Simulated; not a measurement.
## Charge state +1 of Ni_Si in SiC (P6_3mc)

Wanted: the geometry of Ni_Si at charge +1 in SiC (P6_3mc), and the states that it brings. We take a cell of 108 host atoms with 1 Si taken out and 1 Ni put in.

Method: plane-wave PAW DFT, r2SCAN; relaxation and single points of a defect supercell at fixed charge in a uniform background.

## Step 1: The structure

The cell holds 108 atoms: 53 Si, 54 C and 1 Ni. Cell: a = 9.236 Å, b = 9.236 Å, c = 15.108 Å, α = 90.0°, β = 90.0°, γ = 120.0°. It derives from SiC (space group P6_3mc). Nearest the centre at fractional (0.667, 0.667, 0.500): Ni101 at 0.00 Å, C71 at 1.89 Å, C107 at 1.89 Å, C59 at 1.89 Å, C104 at 1.89 Å, Si77 at 3.08 Å, Si53 at 3.08 Å, Si5 at 3.08 Å. The cell carries charge +1.

The host's dielectric constants go in as inputs: (7.09, 7.09, 7.35) for the electrons alone, (10.43, 10.43, 10.95) with the ions, computed on the host (DFPT, PBEsol, on the r2SCAN cell), and a cell off the functional's own equilibrium shifts the ionic part.

The cell's shortest repeat is 9.2 Å.

The run is spin-polarised, with the moment locked to 1 μB.

## Step 2: Relaxation, r2SCAN

Each atom starts 0.05 Å or so off its site in a random direction: a symmetric start keeps its symmetry, and would miss off-centre moves and Jahn–Teller distortions. Forces are taken at one point at (¼, ¼, ¼). The cell holds 1 electron fewer than the neutral one, with a uniform background that keeps it neutral on the whole. The electron count is odd, so at least one spin is unpaired; this run locks the moment at 1 μB.

Input file qp1_M1.relax/input.yaml:

```yaml
crystal:
  lattice:
    - [9.23599493, 0.0, 0.0]
    - [-4.61799746, 7.99860624, 0.0]
    - [0.0, 0.0, 15.1078644]
  atoms:
    - { symbol: Si, position: [0.11111111, 0.22222222, 0.8329854] }
    - { symbol: Si, position: [0.22222222, 0.11111111, 0.3329854] }
[... 2 atom lines left out ...]
    - { symbol: Si, position: [0.0, 0.0, 0.49972248] }
[... 2 atom lines left out ...]
    - { symbol: C, position: [0.0, 0.0, 0.37436694] }
[... 2 atom lines left out ...]
    - { symbol: C, position: [0.22222222, 0.11111111, 0.54152848] }
[... 2 atom lines left out ...]
    - { symbol: Si, position: [0.22222222, 0.44444444, 0.3329854] }
    - { symbol: Si, position: [0.22222222, 0.44444444, 0.66650102] }
[... 7 atom lines left out ...]
    - { symbol: C, position: [0.22222222, 0.44444444, 0.54152848] }
[... 5 atom lines left out ...]
    - { symbol: Si, position: [0.0, 0.66666667, 0.49972248] }
[... 2 atom lines left out ...]
    - { symbol: C, position: [0.0, 0.66666667, 0.37436694] }
    - { symbol: C, position: [0.11111111, 0.88888889, 0.70799668] }
[... 1 atom line left out ...]
    - { symbol: C, position: [0.22222222, 0.77777778, 0.54152848] }
[... 5 atom lines left out ...]
    - { symbol: Si, position: [0.33333333, 0.0, 0.49972248] }
[... 3 atom lines left out ...]
    - { symbol: C, position: [0.44444444, 0.22222222, 0.70799668] }
[... 1 atom line left out ...]
    - { symbol: C, position: [0.55555556, 0.11111111, 0.54152848] }
[... 2 atom lines left out ...]
    - { symbol: Si, position: [0.55555556, 0.44444444, 0.3329854] }
    - { symbol: Si, position: [0.55555556, 0.44444444, 0.66650102] }
[... 1 atom line left out ...]
    - { symbol: Si, position: [0.33333333, 0.33333333, 0.49972248] }
[... 2 atom lines left out ...]
    - { symbol: C, position: [0.33333333, 0.33333333, 0.37436694] }
    - { symbol: C, position: [0.44444444, 0.55555556, 0.70799668] }
    - { symbol: C, position: [0.55555556, 0.44444444, 0.20799668] }
    - { symbol: C, position: [0.55555556, 0.44444444, 0.54152848] }
[... 2 atom lines left out ...]
    - { symbol: Si, position: [0.55555556, 0.77777778, 0.3329854] }
    - { symbol: Si, position: [0.55555556, 0.77777778, 0.66650102] }
[... 1 atom line left out ...]
    - { symbol: Si, position: [0.33333333, 0.66666667, 0.49972248] }
[... 2 atom lines left out ...]
    - { symbol: C, position: [0.33333333, 0.66666667, 0.37436694] }
    - { symbol: C, position: [0.44444444, 0.88888889, 0.70799668] }
    - { symbol: C, position: [0.55555556, 0.77777778, 0.20799668] }
    - { symbol: C, position: [0.55555556, 0.77777778, 0.54152848] }
[... 2 atom lines left out ...]
    - { symbol: Si, position: [0.88888889, 0.11111111, 0.3329854] }
    - { symbol: Si, position: [0.88888889, 0.11111111, 0.66650102] }
[... 1 atom line left out ...]
    - { symbol: Si, position: [0.66666667, 0.0, 0.49972248] }
[... 2 atom lines left out ...]
    - { symbol: C, position: [0.66666667, 0.0, 0.37436694] }
[... 2 atom lines left out ...]
    - { symbol: C, position: [0.88888889, 0.11111111, 0.54152848] }
[... 2 atom lines left out ...]
    - { symbol: Si, position: [0.88888889, 0.44444444, 0.3329854] }
    - { symbol: Si, position: [0.88888889, 0.44444444, 0.66650102] }
[... 1 atom line left out ...]
    - { symbol: Si, position: [0.66666667, 0.33333333, 0.49972248] }
[... 2 atom lines left out ...]
    - { symbol: C, position: [0.66666667, 0.33333333, 0.37436694] }
    - { symbol: C, position: [0.77777778, 0.55555556, 0.70799668] }
[... 1 atom line left out ...]
    - { symbol: C, position: [0.88888889, 0.44444444, 0.54152848] }
[... 2 atom lines left out ...]
    - { symbol: Si, position: [0.88888889, 0.77777778, 0.3329854] }
    - { symbol: Si, position: [0.88888889, 0.77777778, 0.66650102] }
[... 1 atom line left out ...]
    - { symbol: Ni, position: [0.66666667, 0.66666667, 0.49972248] }
[... 2 atom lines left out ...]
    - { symbol: C, position: [0.66666667, 0.66666667, 0.37436694] }
    - { symbol: C, position: [0.77777778, 0.88888889, 0.70799668] }
    - { symbol: C, position: [0.88888889, 0.77777778, 0.20799668] }
    - { symbol: C, position: [0.88888889, 0.77777778, 0.54152848] }
    - { symbol: C, position: [0.77777778, 0.88888889, 0.04152848] }
  host:
    repeats: [3, 3, 1]
    atoms:
      - { symbol: Si, position: [0.33333333, 0.66666667, 0.8329854] }
      - { symbol: Si, position: [0.66666667, 0.33333333, 0.3329854] }
      # ... 10 more atoms of the perfect host
total_charge: 1
basis:
  ecutwfc: 500
  xc_grid: 2
hamiltonian:
  xc: r2scan
  pseudopotentials: { kind: paw, paw: { folder: soft_1 } }
kpoints:
  mp_grid: { grid: [1, 1, 1], shift: [0.25, 0.25, 0.25] }
magnetization:
  spin_polarized: true
  initial_magnetization: 1
  spin_locking: { lock_magnetization: hard }
scf:
  occupations: { method: fixed }
  max_iter: 100
output:
  forces: true
  charged_corrections:
    epsilon: [7.09, 7.09, 7.35]
    static_epsilon: [10.43, 10.43, 10.95]
    defect_position: [0.666667, 0.666667, 0.499722]
relax:
  f_tol: 0.02
  max_steps: 80
  random_displacement: { amplitude: 0.05, seed: 197 }
checkpoint:
  write: "../qp1_M1.relax.run"
  compress: false
  write_wavefunctions: true
  write_every: 100000
```

Started as:

```
$ dft run input.yaml --threads 4 --pin off --max-ram 15073MiB --backend cpu --events-out ev --progress --plain --runs-dir out
```

Numbers of over 12 decimals in the logs are rounded to 6 here.

Output:

```text
[... repeated set-up lines and file paths are left out, and long positions are rounded to six places ...]
Warning: This run holds its total moment fixed (magnetization.spin_locking.lock_magnetization: hard) and mixes its density by anderson or broyden (scf.mixing.algorithm, typed or taken by auto). [...]
Engine: dft, x86_64-unknown-linux-gnu
Pseudopotentials: kind: paw
Pseudopotential: Si, paw, valence charge 4, recommended cutoff 500 eV (meta_gga), soft_1/Si.paw
Pseudopotential: C, paw, valence charge 4, recommended cutoff 500 eV (meta_gga), soft_1/C.paw
Pseudopotential: Ni, paw, valence charge 18, recommended cutoff 500 eV (meta_gga), soft_1/Ni.paw
Functional definition: r2SCAN
  parameter k0 = 0.174
  parameter k1 = 0.065
  parameter a1 = 4.9479
  exchange = r2scan_x(k0 = k0, k1 = k1, a1 = a1)
  correlation = r2scan_c
Crystal: 108 atoms, lattice volume = 1116.095 Å³
Basis set: ecut = 500 eV, 28399 PW (Γ), exchange–correlation on 144×144×240 points (8 copies of the dense FFT grid, shifted against one another)
Bands: 331, of which v1, the nominal top of the filled ones, is band 223 counted from 1 (222 counted from 0)
Symmetry: 1 space group operations
k-points: 1
Non-local potential: Si, projectors of the file, l = 0: 2, l = 1: 2, l = 2: 1
Non-local potential: C, projectors of the file, l = 0: 2, l = 1: 2, l = 2: 1
Non-local potential: Ni, projectors of the file, l = 0: 3, l = 1: 2, l = 2: 3, l = 3: 1
PAW form: soft (Blöchl's): semilocal exchange-correlation on the pseudo side does not see the compensation charge
PAW frozen core: Si, regenerated for the run's functional (the file was generated under x = pbe(κ = 0.804, μ = 0.219515), c = pbe(β = 0.066725))
PAW frozen core: C, regenerated for the run's functional (the file was generated under x = pbe(κ = 0.804, μ = 0.219515), c = pbe(β = 0.066725))
PAW frozen core: Ni, regenerated for the run's functional (the file was generated under x = pbe(κ = 0.804, μ = 0.219515), c = pbe(β = 0.066725))
PAW one-centre angular grid: Si, 302 points (default); XC on 160 Gauss nodes
PAW one-centre angular grid: C, 302 points (default); XC on 219 of its mesh's 2255 points in the sphere
PAW one-centre angular grid: Ni, 590 points (default); XC on 160 Gauss nodes
Initial density: superposition of atomic densities (chi_scale 0.1, normalization cell)
Starting moments: Σ|m| = 1 μB on 108 of 108 sites
Initial wavefunctions: pseudopotential atomic-orbital guess
Functional: x = r2scan, c = r2scan; τ floored in thin density (d = 2e-4 eV/Å³)
SCF iter   1: F=—  HF=-53416.312652 eV  |F-HF|=—  |Δ(HF+E_count)|=         —  Δρ=7.30e-2 (↑7.21e-2 ↓7.30e-2)  dr2=2.87e2  dr2_τ=7.39e0  dr2_m=5.13e-1  M=1.000 μB ∫|m|=1.028 μB  β_m=1.20  ethr=3.10e-3  ⟨swp⟩=4.0  Hψ=2238  notcnv=0  defer=212
preconditioner: auto → Resta (q_TF=auto, 2.341 Å⁻¹)  ε∞=3.9  [insulator: Δε(μ)=0.206 eV  Ē_g=13.590 eV  n_scr=244 (ndim 8)  ℏωp=23.2 eV  f_vac=0.000  ε∞_Penn≈3.9]
spin=Collinear: Resta preconditioning applied to the charge; magnetization (m = ρ↑ − ρ↓) channel mixes plain (no charge-response kernel on spin).
SCF iter   2: F=—  HF=-53360.328783 eV  |F-HF|=—  |Δ(HF+E_count)|=    5.60e1  Δρ=4.41e-2 (↑4.25e-2 ↓4.41e-2)  dr2=9.69e1  dr2_τ=4.11e-1  dr2_m=1.34e-1  M=1.000 μB ∫|m|=1.105 μB  β_m=1.20  ethr=3.10e-3  ⟨swp⟩=3.0  Hψ=1123  notcnv=0  defer=212  κ⁻¹=1.0e0(r=1)
SCF iter   3: F=—  HF=-53345.835537 eV  |F-HF|=—  |Δ(HF+E_count)|=    1.45e1  Δρ=4.30e-2 (↑3.16e-2 ↓4.30e-2)  dr2=4.96e1  dr2_τ=7.55e-2  dr2_m=5.72e-1  M=1.000 μB ∫|m|=1.240 μB  β_m=1.20  ethr=3.10e-3  ⟨swp⟩=4.0  Hψ=1049  notcnv=0  defer=210  κ⁻¹=6.1e-1(r=2)
SCF iter   4: F=—  HF=-53343.355712 eV  |F-HF|=—  |Δ(HF+E_count)|=    2.48e0  Δρ=1.55e-2 (↑1.55e-2 ↓1.46e-2)  dr2=6.93e0  dr2_τ=2.72e-2  dr2_m=8.43e-3  M=1.000 μB ∫|m|=1.195 μB  β_m=1.20  ethr=3.10e-3  ⟨swp⟩=3.0  Hψ=1137  notcnv=0  defer=208  κ⁻¹=3.2e-2(r=3)
SCF iter   5: F=—  HF=-53343.753275 eV  |F-HF|=—  |Δ(HF+E_count)|=   3.98e-1  Δρ=8.96e-3 (↑8.96e-3 ↓8.94e-3)  dr2=2.04e0  dr2_τ=1.12e-2  dr2_m=9.30e-4  M=1.000 μB ∫|m|=1.195 μB  β_m=1.20  ethr=1.56e-3  ⟨swp⟩=2.0  Hψ=684  notcnv=0  defer=212  κ⁻¹=3.7e-3(r=4)
SCF iter   6: F=—  HF=-53344.100591 eV  |F-HF|=—  |Δ(HF+E_count)|=   3.47e-1  Δρ=2.23e-3 (↑1.88e-3 ↓2.23e-3)  dr2=1.29e-1  dr2_τ=1.57e-3  dr2_m=2.60e-3  M=1.000 μB ∫|m|=1.212 μB  β_m=1.20  ethr=4.57e-4  ⟨swp⟩=3.0  Hψ=793  notcnv=0  defer=212  κ⁻¹=7.9e-4(r=5)
SCF iter   7: F=—  HF=-53344.130779 eV  |F-HF|=—  |Δ(HF+E_count)|=   3.02e-2  Δρ=8.07e-4 (↑8.07e-4 ↓7.96e-4)  dr2=1.77e-2  dr2_τ=1.19e-4  dr2_m=3.34e-5  M=1.000 μB ∫|m|=1.227 μB  β_m=1.20  ethr=2.90e-5  ⟨swp⟩=3.0  Hψ=908  notcnv=0  defer=213  κ⁻¹=6.4e-5(r=6)
SCF iter   8: F=—  HF=-53344.135226 eV  |F-HF|=—  |Δ(HF+E_count)|=   4.45e-3  Δρ=5.75e-4 (↑4.46e-4 ↓5.75e-4)  dr2=5.63e-3  dr2_τ=4.21e-5  dr2_m=3.22e-4  M=1.000 μB ∫|m|=1.241 μB  β_m=1.20  ethr=3.97e-6  ⟨swp⟩=2.5  Hψ=814  notcnv=0  defer=213  κ⁻¹=1.1e-5(r=7)
SCF iter   9: F=—  HF=-53344.137511 eV  |F-HF|=—  |Δ(HF+E_count)|=   2.29e-3  Δρ=1.51e-4 (↑1.16e-4 ↓1.51e-4)  dr2=5.46e-4  dr2_τ=6.44e-6  dr2_m=3.13e-5  M=1.000 μB ∫|m|=1.258 μB  β_m=1.20  ethr=1.27e-6  ⟨swp⟩=2.0  Hψ=1108  notcnv=0  defer=213  κ⁻¹=1.6e-6(r=8)
SCF iter  10: F=—  HF=-53344.137993 eV  |F-HF|=—  |Δ(HF+E_count)|=   4.82e-4  Δρ=7.74e-5 (↑7.74e-5 ↓3.64e-5)  dr2=9.27e-5  dr2_τ=3.80e-7  dr2_m=1.07e-5  M=1.000 μB ∫|m|=1.263 μB  β_m=1.20  ethr=1.23e-7  ⟨swp⟩=2.0  Hψ=893  notcnv=0  defer=213  κ⁻¹=5.4e-7(r=8)
SCF iter  11: F=—  HF=-53344.138137 eV  |F-HF|=—  |Δ(HF+E_count)|=   1.44e-4  Δρ=5.74e-5 (↑5.74e-5 ↓2.21e-5)  dr2=2.63e-5  dr2_τ=1.77e-7  dr2_m=9.59e-6  M=1.000 μB ∫|m|=1.267 μB  β_m=1.20  ethr=2.08e-8  ⟨swp⟩=2.0  Hψ=907  notcnv=0  defer=213  κ⁻¹=8.5e-8(r=8)
SCF iter  12: F=—  HF=-53344.138233 eV  |F-HF|=—  |Δ(HF+E_count)|=   9.61e-5  Δρ=3.42e-5 (↑3.42e-5 ↓2.13e-5)  dr2=4.00e-6  dr2_τ=7.37e-8  dr2_m=6.65e-6  M=1.000 μB ∫|m|=1.272 μB  β_m=1.20  ethr=2.25e-9  ⟨swp⟩=4.0  Hψ=1907  notcnv=0  κ⁻¹=4.0e-7(r=8)
SCF iter  13: F=—  HF=-53344.138292 eV  |F-HF|=—  |Δ(HF+E_count)|=   5.90e-5  Δρ=1.90e-5 (↑1.64e-5 ↓1.90e-5)  dr2=8.94e-7  dr2_τ=1.87e-8  dr2_m=2.95e-6  M=1.000 μB ∫|m|=1.276 μB  β_m=1.20  ethr=8.98e-10  ⟨swp⟩=4.0  Hψ=1763  notcnv=0  κ⁻¹=2.6e-7(r=8)
SCF iter  14: F=—  HF=-53344.138321 eV  |F-HF|=—  |Δ(HF+E_count)|=   2.89e-5  Δρ=1.61e-5 (↑7.64e-6 ↓1.61e-5)  dr2=1.19e-6  dr2_τ=8.64e-9  dr2_m=1.32e-6  M=1.000 μB ∫|m|=1.278 μB  β_m=1.20  ethr=2.01e-10  ⟨swp⟩=4.0  Hψ=1669  notcnv=0  κ⁻¹=1.2e-6(r=8)
[...]
SCF iter   3: F=—  HF=-53347.727349 eV  |F-HF|=—  |Δ(HF+E_count)|=   2.99e-5  Δρ=3.83e-5 (↑3.83e-5 ↓3.79e-5)  dr2=5.53e-5  dr2_τ=1.80e-7  dr2_m=4.75e-7  M=1.000 μB ∫|m|=1.309 μB  β_m=1.20  ethr=3.88e-8  ⟨swp⟩=2.5  Hψ=906  notcnv=0  defer=209  κ⁻¹=1.8e-1(r=2)
SCF iter   4: F=—  HF=-53347.726880 eV  |F-HF|=—  |Δ(HF+E_count)|=   4.69e-4  Δρ=2.41e-5 (↑1.76e-5 ↓2.41e-5)  dr2=1.60e-5  dr2_τ=4.20e-8  dr2_m=3.29e-7  M=1.000 μB ∫|m|=1.309 μB  β_m=1.20  ethr=1.24e-8  ⟨swp⟩=2.0  Hψ=905  notcnv=0  defer=202  κ⁻¹=8.4e-2(r=3)
SCF iter   5: F=—  HF=-53347.726880 eV  |F-HF|=—  |Δ(HF+E_count)|=   4.89e-7  Δρ=1.38e-5 (↑1.19e-5 ↓1.38e-5)  dr2=6.59e-6  dr2_τ=1.72e-8  dr2_m=5.50e-8  M=1.000 μB ∫|m|=1.309 μB  β_m=1.20  ethr=3.60e-9  ⟨swp⟩=2.0  Hψ=900  notcnv=0  defer=202  κ⁻¹=1.3e-2(r=4)
SCF iter   6: F=—  HF=-53347.726880 eV  |F-HF|=—  |Δ(HF+E_count)|=   1.38e-7  Δρ=5.55e-6 (↑5.16e-6 ↓5.55e-6)  dr2=9.13e-7  dr2_τ=4.38e-9  dr2_m=3.12e-8  M=1.000 μB ∫|m|=1.309 μB  β_m=1.20  ethr=1.48e-9  ⟨swp⟩=2.0  Hψ=751  notcnv=0  defer=202  κ⁻¹=4.4e-3(r=5)
SCF iter   7: F=—  HF=-53347.726880 eV  |F-HF|=—  |Δ(HF+E_count)|=   2.09e-7  Δρ=2.80e-6 (↑2.71e-6 ↓2.80e-6)  dr2=2.13e-7  dr2_τ=1.29e-9  dr2_m=4.64e-9  M=1.000 μB ∫|m|=1.309 μB  β_m=1.20  ethr=2.05e-10  ⟨swp⟩=2.0  Hψ=673  notcnv=0  defer=202  κ⁻¹=2.6e-4(r=6)
SCF iter   8: F=-53347.726880 eV  HF=-53347.726880 eV  |F-HF|=2.10e-8  |Δ(HF+E_count)|=   8.70e-8  Δρ=1.13e-6 (↑9.00e-7 ↓1.13e-6)  dr2=2.92e-8  dr2_τ=1.87e-10  dr2_m=9.00e-10  M=1.000 μB ∫|m|=1.310 μB  ethr=2.25e-11  ⟨swp⟩=4.0  Hψ=1811  notcnv=0
SCF 7 converged in 8 iterations: F = -53347.726880 eV  dr2 = 2.92e-8
relax step   7: F+E_penalty+E_count = -53347.72688034 eV  Δ(F+E_penalty+E_count) = -2.913e-4 eV  max|allowed force component| = 9.011e-3 eV/Å  Δτ_max = 0.0022 Å  (8 SCF iters, accepted)
NSCF: frozen V_eff on 1 k-points
the band table was solved once a step of the walk had ended and its energy, with any forces and stress, was formed, with the checks that follow a solve (3440 applications of the Hamiltonian). They found nothing against the state; [...]
iter 1 solved again at ethr=6.64e-12 eV; its pass at ethr=3.10e-3 eV (dr2=2.96e-8 eV) is discarded
SCF iter   1: F=—  HF=-53347.726880 eV  |F-HF|=—  |Δ(HF+E_count)|=         —  Δρ=1.13e-6 (↑9.00e-7 ↓1.13e-6)  dr2=2.92e-8  dr2_τ=1.87e-10  dr2_m=8.98e-10  M=1.000 μB ∫|m|=1.310 μB  β_m=1.20  ethr=6.64e-12  ⟨swp⟩=2.0  Hψ=1842  notcnv=0
SCF iter   2: F=-53347.726880 eV  HF=-53347.726880 eV  |F-HF|=1.37e-8  |Δ(HF+E_count)|=   1.14e-8  Δρ=8.48e-7 (↑8.48e-7 ↓6.92e-7)  dr2=1.65e-8  dr2_τ=8.46e-11  dr2_m=4.21e-10  M=1.000 μB ∫|m|=1.310 μB  ethr=6.57e-12  ⟨swp⟩=3.0  Hψ=1549  notcnv=0
SCF 8 converged in 2 iterations: F = -53347.726880 eV  dr2 = 1.65e-8
NSCF: frozen V_eff on 1 k-points
the band table was solved once a step of the walk had ended and its energy, with any forces and stress, was formed, with the checks that follow a solve (2120 applications of the Hamiltonian). They found nothing against the state; [...]
SCF converged after 2 iterations
Stability not checked: this state was not tested for a lower state beside it, because the mixer in use, unlike msr1, does not test its closes by its own steps (another_mixer; see scf.mixing.algorithm and scf.lower_state_search)
Magnetization: 1.0000 μB (223.0000 up, 222.0000 down)
Absolute magnetization: 1.3149 μB (∫|ρ↑−ρ↓|, with the PAW one-centre terms)
Spin contamination: 0.0256 ħ² per cell (⟨S²⟩ above its minimum at these occupations)
Per-site moments (μB) at R_I (Å): [(1.2935193847685515e-5, 0.775538), (-0.000130595, 0.775224), (-0.000232706, 0.775765), [... 105 left out ...]
Free energy (F): -53347.726880 eV
Harris-Foulkes:  -53347.726880 eV  (|F-HF|=1.37e-8)
Internal energy: -53347.726880 eV  (E = F + TS)
E sigma→0 (E₀):  -53347.726880 eV
Fermi energy:    9.386099 (↑ 9.386099, ↓ 9.109393) eV
--- Per-component energies (eV) ---
  E_band       = 882.110641
  E_kinetic    = 7476.132878
  E_local      = -10757.653872  (includes V_loc(G=0)·N_el)
  E_nonlocal   = 2242.133748
  E_hartree    = 4596.231428
  E_xc         = -5519.012912
  E_vxc        = -6450.372896  (∫ρ·V_xc dr)
  E_paw        = -34620.241124  (= ΣΔE_a)
  E_vpaw       = -1124.291993  (= ΣTr[D̂ρ^β])
  E_aug_tail   = 0.001286  (compensation charges beyond the density's cutoff)
  E_vtau       = 303.704625  (kinetic-family band-sum trace: ∫τ·v_τ [+ j·A + Jᵃ·Aᵃ] dr)
  E_ewald      = -16759.629502
  E_core_change = -5.688811  (= ΣΔE_core)
  E_smearing   = -0.000000  (= −TS)
  E_closure    = 0.000000  (closes the sum)
  E_deformation_potential = 18.122083  (in the stress; not in F)
  Σ components = -53347.726880   (vs F -53347.726880, Δ=0.00e0)
--- Forces (eV/Å), atoms counted from 1 ---
  atom   1  Si    -0.00071286     0.00008331    -0.00293254
  atom   2  Si     0.00069887    -0.00027010     0.00363062
  [... 2 atoms left out ...]
  atom   5  Si     0.00680863     0.00281298     0.00229892
  [... 47 atoms left out ...]
  atom  53  Si     0.00337065    -0.00227588     0.00153247
  [... 5 atoms left out ...]
  atom  59  C      0.00485951    -0.00900760     0.00321738
  [... 5 atoms left out ...]
  atom  65  Si     0.00097750    -0.00394617    -0.00172421
  [... 5 atoms left out ...]
  atom  71  C     -0.00240357     0.00796108     0.00469465
  [... 5 atoms left out ...]
  atom  77  Si    -0.00026170    -0.00301248     0.00067060
  [... 11 atoms left out ...]
  atom  89  Si    -0.00367265     0.00213127     0.00119397
  [... 11 atoms left out ...]
  atom 101  Ni    -0.00458192     0.00082178    -0.00373781
  [... 2 atoms left out ...]
  atom 104  C      0.00894436     0.00014002    -0.00348512
  [... 2 atoms left out ...]
  atom 107  C     -0.00106987    -0.00191020    -0.00262815
  [... 1 atom left out ...]
  max |Σ_I F_I| component: 6.44e-2 eV/Å
--- Charged-cell corrections in eV (Makov–Payne, q = +1.000 e, ε = [10.430, 10.430, 10.950]) ---
  F (periodic)     = -53347.726880  (uncorrected; the corrections below are reported, never added to it)
  E_corr1          = +0.166523  (monopole, q²α_M/2ε̄L, of the cell on which ε is isotropic)
  F Makov-Payne    = -53347.560358  (F + E_corr1; no measured alignment; for a localised charge, not one spread in a band: unchecked)
  no potential alignment in this run, which stands beside a crystal: run the host's input off dft write-host-input, and read the two finished runs by dft place-levels (neither reads a slab, a wire or a sheet, whose cell leaves a vacuum)
--- Band table (eV) ---
  k-point 0 ↑: bands = ["-98.8973", "-57.8052", "-57.7923", "-57.6965", [... 323 left out ...] "18.1262", "18.1961", "18.2185", "18.2405"]
  k-point 0 ↓: bands = ["-97.9894", "-57.1355", "-56.7739", "-56.7346", [... 323 left out ...] "18.1320", "18.2020", "18.2272", "18.2462"]
--- Relaxed structure (7 steps of the walk, 7 accepted, 0 SCFs on fresh bases) ---
  F+E_penalty+E_count = -53347.72688034 eV   max|allowed force component| = 9.011e-3 eV/Å
  atoms:
    - { symbol: Si, position: [0.111094, 0.221725, 0.832978] }
    - { symbol: Si, position: [0.221386, 0.111110, 0.332078] }
    [... 2 atoms left out ...]
    - { symbol: Si, position: [0.001040, 0.003060, 0.498971] }
    [... 47 atoms left out ...]
    - { symbol: Si, position: [0.329664, 0.331716, 0.498813] }
    [... 5 atoms left out ...]
    - { symbol: C, position: [0.548318, 0.438299, 0.540983] }
    [... 5 atoms left out ...]
    - { symbol: Si, position: [0.330206, 0.663167, 0.498278] }
    [... 5 atoms left out ...]
    - { symbol: C, position: [0.553184, 0.779787, 0.541968] }
    [... 5 atoms left out ...]
    - { symbol: Si, position: [0.669733, 0.002683, 0.498286] }
    [... 11 atoms left out ...]
    - { symbol: Si, position: [0.667463, 0.334505, 0.498173] }
    [... 11 atoms left out ...]
    - { symbol: Ni, position: [0.667511, 0.665644, 0.501263] }
    [... 2 atoms left out ...]
    - { symbol: C, position: [0.665559, 0.666162, 0.373220] }
    [... 2 atoms left out ...]
    - { symbol: C, position: [0.894763, 0.784830, 0.541440] }
    [... 1 atom left out ...]
```

Wall time 5.7 min (4 threads of Intel Xeon 6975P-C (Granite Rapids), shared host); peak memory 5.5 GiB; 22 min of CPU time.

(Part 1 of 2 ends here.)

[Logs are printed without paths, hosts, clocks, repeated set-up lines and the standing remarks that a program may print on its own settings, such as how far it seeks lower states.]

[Hosts, paths, dates, database ids (printed as entryN), source tags and the programs' standing remarks are cut or masked in the printed files.]

[A defect's name tells the site on which it was built; relaxed atoms can leave that site.]

[For some hosts the program warned that the k-mesh of the response run may be too coarse for force constants and the static dielectric constant; such warnings are not shown here.]
